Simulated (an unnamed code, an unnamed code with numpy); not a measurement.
# Strain and the band edges of Ga2O3, part 2 of 2

Wanted: volume and shear deformation potentials of Ga2O3, with elastic constants from the same runs. The cell was relaxed beforehand at this level; its volume lies 4.2 % under that of the starting entry.

unnamed code; DFT PBEsol, scalar-relativistic, plane waves, PAW; PAW set soft_1.

So far. Step 5 (Strained cell: uniform, -0.5 %): The pressure is 3.10 GPa.

**10. Strained cell: along z, +0.5 % (continued)**

From the run's Fermi level; bands 1 to 44 are filled. Levels at the listed points:

| k1 | k2 | k3 | band 42 (eV) | band 43 (eV) | band 44 (eV) | band 45 (eV) | band 46 (eV) | band 47 (eV) |
| --- | --- | --- | --- | --- | --- | --- | --- | --- |
| 0 | 0 | 0 | -1.599 | -1.298 | -0.7696 | 0.7346 | 3.556 | 5.397 |
| -0.0572 | -0.0562 | 0 | -1.424 | -1.284 | -0.728 | 1.724 | 4.058 | 5.786 |
| -0.0562 | -0.0572 | 0 | -1.424 | -1.284 | -0.728 | 1.724 | 4.058 | 5.786 |

**11. Strained cell: along z, -0.5 %**

The cell differs from the one that the last finished run ended in (c 7.185 → 7.114 Å).

Input file input.yaml:

```yaml
crystal:
  lattice:
    - [1.3945063439, -4.6378432541, 0.0]
    - [1.3945063439, 4.6378432541, 0.0]
    - [0.0, 0.0, 7.1136496902]
  atoms:
    - { symbol: Ga, position: [0.2483981995, 0.7516018005, 0.75] }
    - { symbol: Ga, position: [0.7516018005, 0.2483981995, 0.25] }
    - { symbol: Ga, position: [0.0, 0.0, 0.0] }
    - { symbol: Ga, position: [0.0, 0.0, 0.5] }
    - { symbol: O, position: [0.3618103884, 0.6381896116, 0.42580924] }
    - { symbol: O, position: [0.6381896116, 0.3618103884, 0.57419076] }
    - { symbol: O, position: [0.6381896116, 0.3618103884, 0.92580924] }
    - { symbol: O, position: [0.3618103884, 0.6381896116, 0.07419076] }
    - { symbol: O, position: [0.1052975012, 0.8947024988, 0.25] }
    - { symbol: O, position: [0.8947024988, 0.1052975012, 0.75] }
kpoints:
  mp_grid: { grid: [8, 8, 4] }
hamiltonian:
  xc: pbesol
  pseudopotentials: { kind: paw, paw: { folder: soft_1 }, xc_functional: pbe }
scf:
  occupations: { method: gaussian, width: 0.01 }
  n_extra_bands: 10
output:
  forces: true
  stress: true
  eigenvalues: true
  eigenstates:
    kpoints:
      - [0.0, 0.0, 0.0]
      - [-0.057208004, -0.056164677, 0.0]
      - [-0.056164677, -0.057208004, 0.0]
  write_potential: true
  volumetric_format: npy
basis:
  ecutwfc: 600.0
relax:
  adjacent_minimum: "off"
  f_tol: 0.002
  max_steps: 30
```

Command:

```bash
$ dft run input.yaml --threads 8 --pin off --max-ram 16384MiB --backend cpu --events-out ev --progress --plain --runs-dir out
```

It took 21 s on 8 threads of Arm Neoverse V1, shared host; peak memory 0.96 GiB; 2.6 min of CPU time.

From the run's Fermi level; bands 1 to 44 are filled. Levels at the listed points:

| k1 | k2 | k3 | band 42 (eV) | band 43 (eV) | band 44 (eV) | band 45 (eV) | band 46 (eV) | band 47 (eV) |
| --- | --- | --- | --- | --- | --- | --- | --- | --- |
| 0 | 0 | 0 | -1.655 | -1.286 | -0.8026 | 0.7545 | 3.547 | 5.459 |
| -0.0572 | -0.0562 | 0 | -1.475 | -1.274 | -0.7483 | 1.74 | 4.051 | 5.844 |
| -0.0562 | -0.0572 | 0 | -1.475 | -1.274 | -0.7483 | 1.74 | 4.051 | 5.844 |

**12. Deformation potentials**

Levels of different cells share no zero. Differences between bands need none; single edges are taken against the potential at the nuclei.

This step: DFT PBEsol, scalar-relativistic, plane waves, PAW; PAW set soft_1 (unnamed code with numpy post-processing).

Numbers from this step:

```yaml
modulus_for_uniform_scaling_voigt: 198.2 GPa
conduction_volume_potential: -8.033 eV, from the electrostatic potential at the nuclei
valence_volume_potential: 0.697 eV, from the electrostatic potential at the nuclei
longitudinal_constants: 497.1, 390.4, 229.2 GPa, along x, y and z of the run's Cartesian frame, ions relaxed
effective_acoustic_potentials: 8.61, 1.21 eV, electrons and holes, as the scattering model takes them: the volume part, with a shear part where a uniaxial potential or b and d were obtained; below cubic symmetry the r.m.s. over the strain directions that were run, each counted once
bulk_modulus: 182.1 GPa
volume_deformation_potential_of_the_gap: -8.731 eV, dE_gap/dlnV
pressure_coefficient_of_the_gap: 37.9 meV/GPa
```

Central differences at +-0.005; hydro per unit volume strain; mean over a degenerate set; potential at the nuclei: smooth potential under a Gaussian of 0.2 Å, mean over atoms; neither reference gives absolute potentials. Deformation, by row:

| strain | band | point | kx (Å⁻¹) | ky (Å⁻¹) | kz (Å⁻¹) | dE/d(strain), from the electrostatic potential at the nuclei (eV) | the same from the deepest semicore band (eV) | lowest branch less the mean (eV) | highest branch less the mean (eV) |
| --- | --- | --- | --- | --- | --- | --- | --- | --- | --- |
| hydro | conduction | Γ | 0 | 0 | 0 | -8.033 | - | - | - |
| hydro | valence | Γ-SIGMA_0 0.21 | -0.255 | 0.001 | 0 | 0.697 | - | - | - |
| xx | conduction | Γ | 0 | 0 | 0 | -12.12 | - | - | - |
| xx | valence | Γ-SIGMA_0 0.21 | -0.255 | 0.001 | 0 | 0.885 | - | - | - |
| yy | conduction | Γ | 0 | 0 | 0 | -7.347 | - | - | - |
| yy | valence | Γ-SIGMA_0 0.21 | -0.255 | 0.001 | 0 | 1.786 | - | - | - |
| zz | conduction | Γ | 0 | 0 | 0 | -4.641 | - | - | - |
| zz | valence | Γ-SIGMA_0 0.21 | -0.255 | 0.001 | 0 | -0.629 | - | - | - |

One per cent more volume, by uniform scaling, moves the gap of 1.48 eV by -87 meV.

**13. Outcome**

| Property | Result |
| --- | --- |
| modulus for uniform scaling (Voigt) | 198.2 GPa |
| conduction volume potential | -8.033 eV, from the electrostatic potential at the nuclei |
| valence volume potential | 0.697 eV, from the electrostatic potential at the nuclei |
| longitudinal constants | 497.1, 390.4, 229.2 GPa, along x, y and z of the run's Cartesian frame, ions relaxed |
| effective acoustic potentials | 8.61, 1.21 eV, electrons and holes, as the scattering model takes them: the volume part, with a shear part where a uniaxial potential or b and d were obtained; below cubic symmetry the r.m.s. over the strain directions that were run, each counted once |
| bulk modulus | 182.1 GPa |
| volume deformation potential of the gap | -8.731 eV, dE_gap/dlnV |
| pressure coefficient of the gap | 37.9 meV/GPa |

What this shows: The gap changes by -8.73 eV per unit of uniform volume strain, and by 38 meV per GPa of hydrostatic pressure. Uniform shrinking of the cell opens the gap. Pressure strains the axes unevenly, so the pressure coefficient follows from the strain along each axis and is not the volume potential over the bulk modulus. Differences between bands need no reference. Shifts of a single edge depend on the reference, and the one used here is not absolute. Spin–orbit coupling is left out, which can shift and split bands of the heavier elements. A zone-centre mode is imaginary: this structure is unstable and would distort. The PAW files were made for PBE, whichever functional acts on the valence electrons. Below cubic symmetry pressure strains the axes unequally, so the pressure coefficient is built from the potentials along the axes and differs from −a/B.

[Launcher and loader lines and one remark on files are left out of these logs.]

[Logs are printed without paths, hosts, clocks, repeated set-up lines and the standing remarks that a program may print on its own settings, such as how far it seeks lower states.]

[Hosts, paths, dates, database ids (printed as entryN), source tags and the programs' standing remarks are cut or masked in the printed files.]
